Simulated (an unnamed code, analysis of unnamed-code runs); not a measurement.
# A hop of Na in NaS (P6_3/mmc), charge 0

How high is the barrier when Na changes place in NaS (P6_3/mmc)? The case: V_Na hop (4.5 Å), charge 0, in a cell of 32 host atoms with 1 Na taken out.

Main program and level: unnamed code; plane-wave PAW DFT, PBEsol; nudged elastic band between two relaxed defect structures.

### Step 1. Set-up

The cell holds 31 atoms: 15 Na and 16 S. Its edges and angles: a = 8.918 Å, b = 8.918 Å, c = 10.065 Å, α = 90.0°, β = 90.0°, γ = 120.0°. It derives from NaS (space group P6_3/mmc). Nearest the centre at fractional (0.750, 0.500, 0.500): S30 at 1.93 Å, S21 at 1.93 Å, Na10 at 2.23 Å, Na27 at 2.83 Å, Na19 at 2.83 Å, S13 at 3.70 Å, S7 at 3.70 Å, S23 at 3.70 Å.

The cell's shortest repeat is 8.9 Å.

### Step 2. Relaxation of the start point, charge 0

A barrier is counted from a minimum, so both ends are relaxed first. Small random displacements break the symmetry of the ideal sites, so that the defect can distort if it gains by it. The cell holds an odd number of electrons, so the run is spin-polarised with the moment held at 1 μB.

q0_M1.start/input.yaml

```yaml
crystal:
  lattice:
    - [8.91764405, 0.0, 0.0]
    - [-4.45882202, 7.72290629, 0.0]
    - [0.0, 0.0, 10.06536412]
  atoms:
    - { symbol: Na, position: [0.0, 0.0, 0.0] }
    - { symbol: Na, position: [0.0, 0.0, 0.5] }
    - { symbol: Na, position: [0.16666667, 0.33333333, 0.25] }
    - { symbol: Na, position: [0.33333333, 0.16666667, 0.75] }
    - { symbol: S, position: [0.16666667, 0.33333333, 0.6425377] }
    - { symbol: S, position: [0.33333333, 0.16666667, 0.1425377] }
    - { symbol: S, position: [0.33333333, 0.16666667, 0.3574623] }
    - { symbol: S, position: [0.16666667, 0.33333333, 0.8574623] }
    - { symbol: Na, position: [0.0, 0.5, 0.0] }
    - { symbol: Na, position: [0.0, 0.5, 0.5] }
    - { symbol: Na, position: [0.16666667, 0.83333333, 0.25] }
    - { symbol: Na, position: [0.33333333, 0.66666667, 0.75] }
    - { symbol: S, position: [0.16666667, 0.83333333, 0.6425377] }
    - { symbol: S, position: [0.33333333, 0.66666667, 0.1425377] }
    - { symbol: S, position: [0.33333333, 0.66666667, 0.3574623] }
    - { symbol: S, position: [0.16666667, 0.83333333, 0.8574623] }
    - { symbol: Na, position: [0.5, 0.0, 0.0] }
    - { symbol: Na, position: [0.5, 0.0, 0.5] }
    - { symbol: Na, position: [0.66666667, 0.33333333, 0.25] }
    - { symbol: Na, position: [0.83333333, 0.16666667, 0.75] }
    - { symbol: S, position: [0.66666667, 0.33333333, 0.6425377] }
    - { symbol: S, position: [0.83333333, 0.16666667, 0.1425377] }
    - { symbol: S, position: [0.83333333, 0.16666667, 0.3574623] }
    - { symbol: S, position: [0.66666667, 0.33333333, 0.8574623] }
    - { symbol: Na, position: [0.5, 0.5, 0.0] }
    - { symbol: Na, position: [0.66666667, 0.83333333, 0.25] }
    - { symbol: Na, position: [0.83333333, 0.66666667, 0.75] }
    - { symbol: S, position: [0.66666667, 0.83333333, 0.6425377] }
    - { symbol: S, position: [0.83333333, 0.66666667, 0.1425377] }
    - { symbol: S, position: [0.83333333, 0.66666667, 0.3574623] }
    - { symbol: S, position: [0.66666667, 0.83333333, 0.8574623] }
basis:
  ecutwfc: 420
  xc_grid: 2
hamiltonian:
  xc: pbesol
kpoints:
  mp_grid: { grid: [1, 1, 1], shift: [0.25, 0.25, 0.25] }
magnetization:
  spin_polarized: true
  initial_magnetization: 1
  spin_locking: { lock_magnetization: hard }
scf:
  occupations: { method: fixed }
  max_iter: 60
output:
  forces: true
relax:
  f_tol: 0.015
  max_steps: 70
  random_displacement: { amplitude: 0.03, seed: 4244 }
```

Launch:

```console
$ dft run input.yaml --threads 4 --pin off --max-ram 7536MiB --backend cpu --events-out ev --progress --plain --runs-dir out
```

Numbers of over 12 decimals in the logs are rounded to 6 here.

Log:

```text
[... repeated set-up lines and file paths are left out, and long positions are rounded to six places ...]
The last accepted step is kept in <dir> (removed where the run ends without a failure and the disk answers)
Engine: dft, aarch64-unknown-linux-gnu
Pseudopotentials: kind: paw
Pseudopotential: Na, paw, valence charge 9, recommended cutoff 420 eV (normal), Na.paw
Pseudopotential: S, paw, valence charge 6, recommended cutoff 420 eV (normal), S.paw
Functional definition: PBEsol
  exchange = pbesol_x
  correlation = pbesol_c
Crystal: 31 atoms, lattice volume = 693.203 Å³
Basis set: ecut = 420 eV, 13539 PW (Γ), exchange–correlation on 120×120×144 points (8 copies of the dense FFT grid, shifted against one another)
Bands: 147, of which v1, the nominal top of the filled ones, is band 116 counted from 1 (115 counted from 0)
Symmetry: 1 space group operations
k-points: 1
Non-local potential: Na, projectors of the file, l = 0: 3, l = 1: 2, l = 2: 1
Non-local potential: S, projectors of the file, l = 0: 2, l = 1: 2, l = 2: 2
PAW form: soft (Blöchl's): semilocal exchange-correlation on the pseudo side does not see the compensation charge
PAW frozen core: Na, regenerated for the run's functional, and the local potential with it (the file was generated under x = pbe(κ = 0.804, μ = 0.219515), c = pbe(β = 0.066725))
PAW frozen core: S, regenerated for the run's functional, and the local potential with it (the file was generated under x = pbe(κ = 0.804, μ = 0.219515), c = pbe(β = 0.066725))
PAW one-centre angular grid: Na, 110 points (default); XC on 64 Gauss nodes
PAW one-centre angular grid: S, 110 points (default); XC on 64 Gauss nodes
Initial density: superposition of atomic densities (chi_scale 0.1, normalization cell, long waves kept (reshape's long-wave potential 0.18 eV rms))
Starting moments: Σ|m| = 1 μB on 31 of 31 sites
Initial wavefunctions: pseudopotential atomic-orbital guess
Functional: x = pbesol(κ = 0.804, μ = 0.123457), c = pbesol(β = 0.046)
SCF iter   1: F=—  HF=-36329.068468 eV  |F-HF|=—  |Δ(HF+E_count)|=         —  Δρ=2.81e-2 (↑2.49e-2 ↓2.81e-2)  dr2=1.93e1  dr2_m=5.78e-2  M=1.000 μB ∫|m|=1.020 μB  β_m=0.30  ethr=3.10e-3  ⟨swp⟩=5.0  Hψ=964  notcnv=0  defer=46
preconditioner: auto → Resta (q_TF=auto, 2.272 Å⁻¹)  ε∞=3.5  [insulator: Δε(μ)=0.075 eV  Ē_g=9.393 eV  n_scr=144 (ndim 8)  ℏωp=14.9 eV  f_vac=0.008  ε∞_Penn≈3.5]
spin=Collinear: Resta preconditioning applied to the charge; magnetization (m = ρ↑ − ρ↓) channel mixes plain (no charge-response kernel on spin).
SCF iter   2: F=—  HF=-36324.254704 eV  |F-HF|=—  |Δ(HF+E_count)|=    4.81e0  Δρ=1.81e-2 (↑1.58e-2 ↓1.81e-2)  dr2=8.29e0  dr2_m=4.03e-2  M=1.000 μB ∫|m|=1.030 μB  β_m=0.53  ethr=3.10e-3  ⟨swp⟩=3.0  Hψ=546  notcnv=0  defer=57
SCF iter   3: F=—  HF=-36321.630059 eV  |F-HF|=—  |Δ(HF+E_count)|=    2.62e0  Δρ=1.02e-2 (↑4.57e-3 ↓1.02e-2)  dr2=3.29e0  dr2_m=1.08e-1  M=1.000 μB ∫|m|=1.103 μB  β_m=0.48  ethr=3.10e-3  ⟨swp⟩=3.0  Hψ=466  notcnv=0  defer=58
SCF iter   4: F=—  HF=-36321.071832 eV  |F-HF|=—  |Δ(HF+E_count)|=   5.58e-1  Δρ=5.41e-3 (↑2.57e-3 ↓5.41e-3)  dr2=8.47e-1  dr2_m=3.54e-2  M=1.000 μB ∫|m|=1.083 μB  β_m=0.74  ethr=1.42e-3  ⟨swp⟩=2.0  Hψ=315  notcnv=0  defer=58
SCF iter   5: F=—  HF=-36321.045039 eV  |F-HF|=—  |Δ(HF+E_count)|=   2.68e-2  Δρ=5.85e-3 (↑1.14e-3 ↓5.85e-3)  dr2=9.39e-1  dr2_m=4.67e-2  M=1.000 μB ∫|m|=1.098 μB  β_m=0.61  ethr=3.67e-4  ⟨swp⟩=3.0  Hψ=352  notcnv=0  defer=59
SCF iter   6: F=—  HF=-36320.972636 eV  |F-HF|=—  |Δ(HF+E_count)|=   7.24e-2  Δρ=3.43e-3 (↑5.05e-4 ↓3.43e-3)  dr2=2.94e-1  dr2_m=1.75e-2  M=1.000 μB ∫|m|=1.075 μB  β_m=0.76  ethr=3.67e-4  ⟨swp⟩=1.0  Hψ=248  notcnv=0  defer=58
SCF iter   7: F=—  HF=-36320.957083 eV  |F-HF|=—  |Δ(HF+E_count)|=   1.56e-2  Δρ=6.06e-4 (↑2.71e-4 ↓6.06e-4)  dr2=7.23e-3  dr2_m=4.97e-4  M=1.000 μB ∫|m|=1.061 μB  β_m=0.79  ethr=1.27e-4  ⟨swp⟩=2.0  Hψ=281  notcnv=0  defer=59
SCF iter   8: F=—  HF=-36320.958675 eV  |F-HF|=—  |Δ(HF+E_count)|=   1.59e-3  Δρ=5.02e-4 (↑1.29e-4 ↓5.02e-4)  dr2=7.06e-3  dr2_m=3.49e-4  M=1.000 μB ∫|m|=1.063 μB  β_m=0.69  ethr=3.13e-6  ⟨swp⟩=2.0  Hψ=361  notcnv=0  defer=59
SCF iter   9: F=—  HF=-36320.958673 eV  |F-HF|=—  |Δ(HF+E_count)|=   1.45e-6  Δρ=3.25e-4 (↑6.98e-5 ↓3.25e-4)  dr2=2.80e-3  dr2_m=1.45e-4  M=1.000 μB ∫|m|=1.063 μB  β_m=0.57  ethr=3.06e-6  ⟨swp⟩=2.0  Hψ=321  notcnv=0  defer=59
SCF iter  10: F=—  HF=-36320.958870 eV  |F-HF|=—  |Δ(HF+E_count)|=   1.97e-4  Δρ=6.67e-5 (↑3.62e-5 ↓6.67e-5)  dr2=1.38e-4  dr2_m=5.92e-6  M=1.000 μB ∫|m|=1.063 μB  β_m=0.61  ethr=1.21e-6  ⟨swp⟩=1.0  Hψ=279  notcnv=0  defer=46
SCF iter  11: F=—  HF=-36320.958907 eV  |F-HF|=—  |Δ(HF+E_count)|=   3.74e-5  Δρ=3.00e-5 (↑1.69e-5 ↓3.00e-5)  dr2=2.62e-5  dr2_m=1.01e-6  M=1.000 μB ∫|m|=1.063 μB  β_m=0.80  ethr=5.97e-8  ⟨swp⟩=2.0  Hψ=310  notcnv=0  defer=46
SCF iter  12: F=—  HF=-36320.958925 eV  |F-HF|=—  |Δ(HF+E_count)|=   1.73e-5  Δρ=9.65e-6 (↑4.98e-6 ↓9.65e-6)  dr2=3.72e-6  dr2_m=9.39e-8  M=1.000 μB ∫|m|=1.063 μB  β_m=0.74  ethr=2.44e-9  ⟨swp⟩=2.0  Hψ=717  notcnv=0
SCF iter  13: F=—  HF=-36320.958926 eV  |F-HF|=—  |Δ(HF+E_count)|=   1.27e-6  Δρ=6.72e-6 (↑2.01e-6 ↓6.72e-6)  dr2=1.24e-6  dr2_m=6.95e-8  M=1.000 μB ∫|m|=1.063 μB  β_m=0.73  ethr=1.61e-9  ⟨swp⟩=3.0  Hψ=640  notcnv=0
SCF iter  14: F=-36320.958926 eV  HF=-36320.958926 eV  |F-HF|=5.89e-10  |Δ(HF+E_count)|=   1.11e-7  Δρ=1.16e-6 (↑1.07e-6 ↓1.16e-6)  dr2=8.95e-8  dr2_m=6.08e-10  M=1.000 μB ∫|m|=1.063 μB  ethr=5.37e-10  ⟨swp⟩=3.0  Hψ=416  notcnv=0
SCF 1 converged in 14 iterations: F = -36320.958926 eV  dr2 = 8.95e-8
  greatest PAW one-centre occupation: 0.999 electrons in one spin orbital (limit 2), on the Na atom at site 19 (counted from 0), in its partial waves of l = 0
relax step   1: F+E_penalty+E_count = -36320.95892608 eV  Δ(F+E_penalty+E_count) = +0.000e0 eV  max|allowed force component| = 5.832e-1 eV/Å  Δτ_max = 0.0000 Å  (14 SCF iters, dr2 threshold 5.63e-6 eV, accepted)
[... the SCF cycles and remarks between the steps are left out from here to the last step ...]
relax step   2: F+E_penalty+E_count = -36321.12195244 eV  Δ(F+E_penalty+E_count) = -1.630e-1 eV  max|allowed force component| = 2.866e-1 eV/Å  Δτ_max = 0.1035 Å  (9 SCF iters, dr2 threshold 2.13e-5 eV, accepted)
relax step   3: F+E_penalty+E_count = -36321.14616628 eV  Δ(F+E_penalty+E_count) = -2.421e-2 eV  max|allowed force component| = 4.126e-2 eV/Å  Δτ_max = 0.0858 Å  (9 SCF iters, dr2 threshold 5.13e-6 eV, accepted)
relax step   4: F+E_penalty+E_count = -36321.14089154 eV  Δ(F+E_penalty+E_count) = +5.275e-3 eV  max|allowed force component| = 6.206e-2 eV/Å  Δτ_max = 0.0722 Å  (10 SCF iters, rejected (line search))
SCF iter   1: F=—  HF=-36321.164443 eV  |F-HF|=—  |Δ(HF+E_count)|=         —  Δρ=1.76e-3 (↑1.70e-3 ↓1.76e-3)  dr2=4.52e-2  dr2_m=1.96e-4  M=1.000 μB ∫|m|=1.063 μB  β_m=0.30  ethr=1.82e-4  ⟨swp⟩=5.0  Hψ=495  notcnv=0  defer=58
SCF iter   2: F=—  HF=-36321.157395 eV  |F-HF|=—  |Δ(HF+E_count)|=   7.05e-3  Δρ=1.24e-3 (↑1.20e-3 ↓1.24e-3)  dr2=2.09e-2  dr2_m=9.47e-5  M=1.000 μB ∫|m|=1.063 μB  β_m=0.62  ethr=1.96e-5  ⟨swp⟩=2.0  Hψ=313  notcnv=0  defer=59
SCF iter   3: F=—  HF=-36321.152260 eV  |F-HF|=—  |Δ(HF+E_count)|=   5.13e-3  Δρ=4.07e-4 (↑1.36e-4 ↓4.07e-4)  dr2=4.40e-3  dr2_m=2.12e-4  M=1.000 μB ∫|m|=1.063 μB  β_m=0.58  ethr=9.04e-6  ⟨swp⟩=2.0  Hψ=373  notcnv=0  defer=59
SCF iter   4: F=—  HF=-36321.152128 eV  |F-HF|=—  |Δ(HF+E_count)|=   1.32e-4  Δρ=2.59e-4 (↑8.65e-5 ↓2.59e-4)  dr2=1.81e-3  dr2_m=8.62e-5  M=1.000 μB ∫|m|=1.063 μB  β_m=0.54  ethr=1.91e-6  ⟨swp⟩=1.5  Hψ=273  notcnv=0  defer=51
SCF iter   5: F=—  HF=-36321.152065 eV  |F-HF|=—  |Δ(HF+E_count)|=   6.26e-5  Δρ=1.09e-4 (↑4.29e-5 ↓1.09e-4)  dr2=3.18e-4  dr2_m=1.48e-5  M=1.000 μB ∫|m|=1.063 μB  β_m=0.66  ethr=7.83e-7  ⟨swp⟩=1.0  Hψ=248  notcnv=0  defer=46
SCF iter   6: F=—  HF=-36321.152063 eV  |F-HF|=—  |Δ(HF+E_count)|=   2.65e-6  Δρ=4.34e-5 (↑1.53e-5 ↓4.34e-5)  dr2=5.56e-5  dr2_m=2.29e-6  M=1.000 μB ∫|m|=1.063 μB  β_m=0.57  ethr=1.37e-7  ⟨swp⟩=1.0  Hψ=248  notcnv=0  defer=46
SCF iter   7: F=—  HF=-36321.152448 eV  |F-HF|=—  |Δ(HF+E_count)|=   3.85e-4  Δρ=9.49e-6 (↑5.47e-6 ↓9.49e-6)  dr2=3.06e-6  dr2_m=7.98e-8  M=1.000 μB ∫|m|=1.063 μB  β_m=0.56  ethr=2.41e-8  ⟨swp⟩=1.5  Hψ=251  notcnv=0  defer=46
SCF iter   8: F=—  HF=-36321.152449 eV  |F-HF|=—  |Δ(HF+E_count)|=   7.24e-7  Δρ=3.19e-6 (↑2.81e-6 ↓3.19e-6)  dr2=3.37e-7  dr2_m=4.07e-9  M=1.000 μB ∫|m|=1.063 μB  β_m=0.62  ethr=1.32e-9  ⟨swp⟩=2.0  Hψ=312  notcnv=0  defer=46
iter 9 did not close the SCF: its close was put off for a magnetic moment that had not settled (scf_convergence_deferred on its scf_iter line)
SCF iter   9: F=-36321.152449 eV  HF=-36321.152449 eV  |F-HF|=4.68e-8  |Δ(HF+E_count)|=   2.40e-7  Δρ=1.18e-6 (↑1.10e-6 ↓1.18e-6)  dr2=5.04e-8  dr2_m=3.28e-10  M=1.000 μB ∫|m|=1.063 μB  β_m=0.68  ethr=4.33e-11  ⟨swp⟩=3.0  Hψ=762  notcnv=0
SCF iter  10: F=-36321.152449 eV  HF=-36321.152449 eV  |F-HF|=7.12e-9  |Δ(HF+E_count)|=   5.50e-8  Δρ=4.73e-7 (↑3.86e-7 ↓4.73e-7)  dr2=7.76e-9  dr2_m=1.07e-10  M=1.000 μB ∫|m|=1.063 μB  ethr=2.18e-11  ⟨swp⟩=2.0  Hψ=665  notcnv=0
SCF 5 converged in 10 iterations: F = -36321.152449 eV  dr2 = 7.76e-9
relax step   5: F+E_penalty+E_count = -36321.15244921 eV  Δ(F+E_penalty+E_count) = -6.283e-3 eV  max|allowed force component| = 1.197e-2 eV/Å  Δτ_max = 0.0361 Å  (10 SCF iters, accepted)
SCF converged after 10 iterations
Stability checked in part: among states of this total moment the steps that led to this state did not find it unstable. No probe was made; neither looks for a lower state of another moment (fixed_total_moment; see scf.lower_state_search)
Magnetization: 1.0000 μB (116.0000 up, 115.0000 down)
Absolute magnetization: 1.0612 μB (∫|ρ↑−ρ↓|, with the PAW one-centre terms)
Spin contamination: 0.0006 ħ² per cell (⟨S²⟩ above its minimum at these occupations)
Per-site moments (μB) at R_I (Å): [(0.000553928, 1.201289), (0.00072662, 1.203756), (0.000377695, 1.132185), [... 28 left out ...]
Free energy (F): -36321.152449 eV
Harris-Foulkes:  -36321.152449 eV  (|F-HF|=7.12e-9)
Internal energy: -36321.152449 eV  (E = F + TS)
E sigma→0 (E₀):  -36321.152449 eV
Fermi energy:    3.398000 (↑ 3.394663, ↓ 3.398000) eV
--- Per-component energies (eV) ---
  E_band       = -3343.687966
  E_kinetic    = 3523.715263
  E_local      = -22408.076685  (includes V_loc(G=0)·N_el)
  E_nonlocal   = 2198.691495
  E_hartree    = 8075.102968
  E_xc         = -2116.143897
  E_vxc        = -2145.434317  (∫ρ·V_xc dr)
  E_paw        = -13147.279466  (= ΣΔE_a)
  E_vpaw       = -662.790904  (= ΣTr[D̂ρ^β])
  E_aug_tail   = -0.000342  (compensation charges beyond the density's cutoff)
  E_ewald      = -12448.973381
  E_core_change = 1.811595  (= ΣΔE_core)
  E_smearing   = -0.000000  (= −TS)
  E_closure    = -0.000000  (closes the sum)
  Σ components = -36321.152449   (vs F -36321.152449, Δ=0.00e0)
--- Forces (eV/Å), atoms counted from 1 ---
  atom   1  Na    -0.00130191     0.00056151    -0.00016715
  atom   2  Na     0.00125133     0.00214724    -0.00422523
  atom   3  Na     0.00820891    -0.00560103    -0.00422949
  atom   4  Na    -0.00675507     0.00518269     0.00332612
  atom   5  S     -0.00167487     0.00193858    -0.00417467
  atom   6  S      0.00035477    -0.00841379    -0.00176822
  atom   7  S      0.00740873     0.00313638     0.00540523
  atom   8  S     -0.00155117     0.00018566     0.00034908
  atom   9  Na    -0.00000034    -0.00067978     0.00011017
  atom  10  Na    -0.00355661     0.00180216     0.00384273
  atom  11  Na     0.00242971     0.00058850     0.00593917
  atom  12  Na     0.00426142    -0.00174394    -0.00717063
  atom  13  S      0.00040264    -0.00447723    -0.00462153
  atom  14  S     -0.01196805     0.00158242     0.01090303
  atom  15  S      0.00405744     0.00208754    -0.00151965
  atom  16  S      0.00277744     0.00074883    -0.00091337
  atom  17  Na    -0.00171085     0.00142923     0.00060425
  atom  18  Na    -0.00002011     0.00120849     0.00155771
  atom  19  Na    -0.00419005     0.00089444     0.00512225
  atom  20  Na    -0.00250413     0.00160005    -0.00720348
  atom  21  S     -0.00526163    -0.00158118    -0.00245199
  atom  22  S     -0.00134523    -0.00195474     0.00241893
  atom  23  S      0.00022923     0.00406256     0.00506843
  atom  24  S      0.01027771    -0.00165634    -0.00709821
  atom  25  Na    -0.00037915    -0.00074318    -0.00107006
  atom  26  Na     0.00424115    -0.00206839    -0.00094631
  atom  27  Na    -0.00594491     0.00108519     0.00307528
  atom  28  S     -0.00836589    -0.00429478    -0.00686934
  atom  29  S      0.00387075    -0.00055727     0.00214745
  atom  30  S      0.00318702    -0.00450664     0.00235476
  atom  31  S      0.00356697     0.00803729     0.00220381
  max |Σ_I F_I| component: 4.79e-6 eV/Å
--- Relaxed structure (5 steps of the walk, 4 accepted, 0 SCFs on fresh bases) ---
  F+E_penalty+E_count = -36321.15244921 eV   max|allowed force component| = 1.197e-2 eV/Å
  atoms:
    - { symbol: Na, position: [-0.000130, -0.000414, 8.023126206190771e-5] }
    - { symbol: Na, position: [-0.000469, -0.000536, 0.500371] }
    - { symbol: Na, position: [0.172033, 0.339971, 0.262445] }
    - { symbol: Na, position: [0.340063, 0.171853, 0.737876] }
    - { symbol: S, position: [0.159474, 0.325695, 0.646702] }
    - { symbol: S, position: [0.329600, 0.166995, 0.140441] }
    - { symbol: S, position: [0.328057, 0.161409, 0.353840] }
    - { symbol: S, position: [0.167524, 0.330509, 0.860054] }
    - { symbol: Na, position: [-0.000136, 0.499826, 9.044802423199286e-5] }
    - { symbol: Na, position: [0.000101, 0.499600, 0.499859] }
    - { symbol: Na, position: [0.163448, 0.837121, 0.246046] }
    - { symbol: Na, position: [0.339430, 0.658985, 0.738168] }
    - { symbol: S, position: [0.168130, 0.830189, 0.637565] }
    - { symbol: S, position: [0.329057, 0.669028, 0.140804] }
    - { symbol: S, position: [0.325985, 0.674668, 0.353794] }
    - { symbol: S, position: [0.169758, 0.831477, 0.851029] }
    - { symbol: Na, position: [0.499799, -0.000378, 6.11149528023963e-5] }
    - { symbol: Na, position: [0.499765, -0.000519, 0.499976] }
    - { symbol: Na, position: [0.659923, 0.340418, 0.262385] }
    - { symbol: Na, position: [0.836190, 0.161958, 0.754332] }
    - { symbol: S, position: [0.674067, 0.324644, 0.646310] }
    - { symbol: S, position: [0.829800, 0.168080, 0.149019] }
    - { symbol: S, position: [0.831376, 0.169140, 0.362464] }
    - { symbol: S, position: [0.670782, 0.330350, 0.859236] }
    - { symbol: Na, position: [0.499828, 0.499630, 0.000190] }
    - { symbol: Na, position: [0.659842, 0.827464, 0.261878] }
    - { symbol: Na, position: [0.827540, 0.659485, 0.737730] }
    - { symbol: S, position: [0.671251, 0.837717, 0.646503] }
    - { symbol: S, position: [0.832071, 0.668788, 0.140146] }
    - { symbol: S, position: [0.840234, 0.673668, 0.353543] }
    - { symbol: S, position: [0.669718, 0.832228, 0.859908] }
```

It took 35 s on 4 threads of Arm Neoverse V2, shared host; peak memory 1.2 GiB.

Relaxation path:

```csv
step,energy less that of the first step (eV),largest force component (eV/Å)
1,0.0000,0.5832
2,-0.1630,0.2866
3,-0.1872,0.0413
4,-0.1820,0.0621
5,-0.1935,0.0120
```

Relaxation step 4 was tried and not accepted.

The atoms that moved most (Å, from the sites as typed, ahead of the random displacement, the mean shift of all atoms taken out):

```csv
atom,dx,dy,dz,length
Na19,-0.092,0.057,0.124,0.164
Na12,0.089,-0.057,-0.120,0.160
Na3,0.018,0.054,0.124,0.137
Na27,-0.020,-0.053,-0.124,0.137
Na4,0.037,0.043,-0.123,0.135
Na26,-0.035,-0.043,0.119,0.131
S21,0.105,-0.064,0.037,0.128
S15,-0.101,0.065,-0.038,0.126
```

Final coordinates:

```xyz
31
Lattice="8.9176 0.0000 0.0000 -4.4588 7.7229 0.0000 0.0000 0.0000 10.0654" Properties=species:S:1:pos:R:3 pbc="T T T"
Na    0.0007   -0.0032    0.0008
Na   -0.0018   -0.0041    5.0364
Na    0.0183    2.6256    2.6416
Na    2.2663    1.3272    7.4270
S    -0.0301    2.5153    6.5093
S     2.1947    1.2897    1.4136
S     2.2058    1.2465    3.5615
S     0.0202    2.5525    8.6568
Na   -2.2298    3.8601    0.0009
Na   -2.2267    3.8584    5.0313
Na   -2.2750    6.4650    2.4765
Na    0.0886    5.0893    7.4299
S    -2.2023    6.4115    6.4173
S    -0.0487    5.1668    1.4172
S    -0.1012    5.2104    3.5611
S    -2.1936    6.4214    8.5659
Na    4.4587   -0.0029    0.0006
Na    4.4590   -0.0040    5.0324
Na    4.3671    2.6290    2.6410
Na    6.7347    1.2508    7.5926
S     4.5636    2.5072    6.5053
S     6.6504    1.2981    1.4999
S     6.6597    1.3063    3.6483
S     4.5088    2.5513    8.6485
Na    2.2295    3.8586    0.0019
Na    2.1947    6.3904    2.6359
Na    4.4392    5.0931    7.4255
S     2.2507    6.4696    6.5073
S     4.4381    5.1650    1.4106
S     4.4891    5.2027    3.5585
S     2.2616    6.4272    8.6553
```

Neighbours of Na10 at the end:

```csv
atom,distance (Å)
S23,2.903
S13,2.905
S15,2.917
S21,2.920
S5,2.969
S30,2.971
Na3,3.503
Na27,3.511
Na19,3.553
Na12,3.554
```

This step gave:

| Item | Value |
| --- | --- |
| free energy | -36321.1524 eV |
| total moment | 1 μB |
| integral of the absolute spin density | 1.061 μB |
| spin contamination | 5.64e-4 |
| largest move from the ideal geometry of this structure, a common shift of the far atoms taken out | 0.1645 Å |

The relaxation gained 0.194 eV and ended with a largest force component of 0.012 eV/Å.

(Continued in part 2 of 3.)

[Logs are printed without paths, hosts, clocks, repeated set-up lines and the standing remarks that a program may print on its own settings, such as how far it seeks lower states.]

[Hosts, paths, dates, database ids (printed as entryN), source tags and the programs' standing remarks are cut or masked in the printed files.]
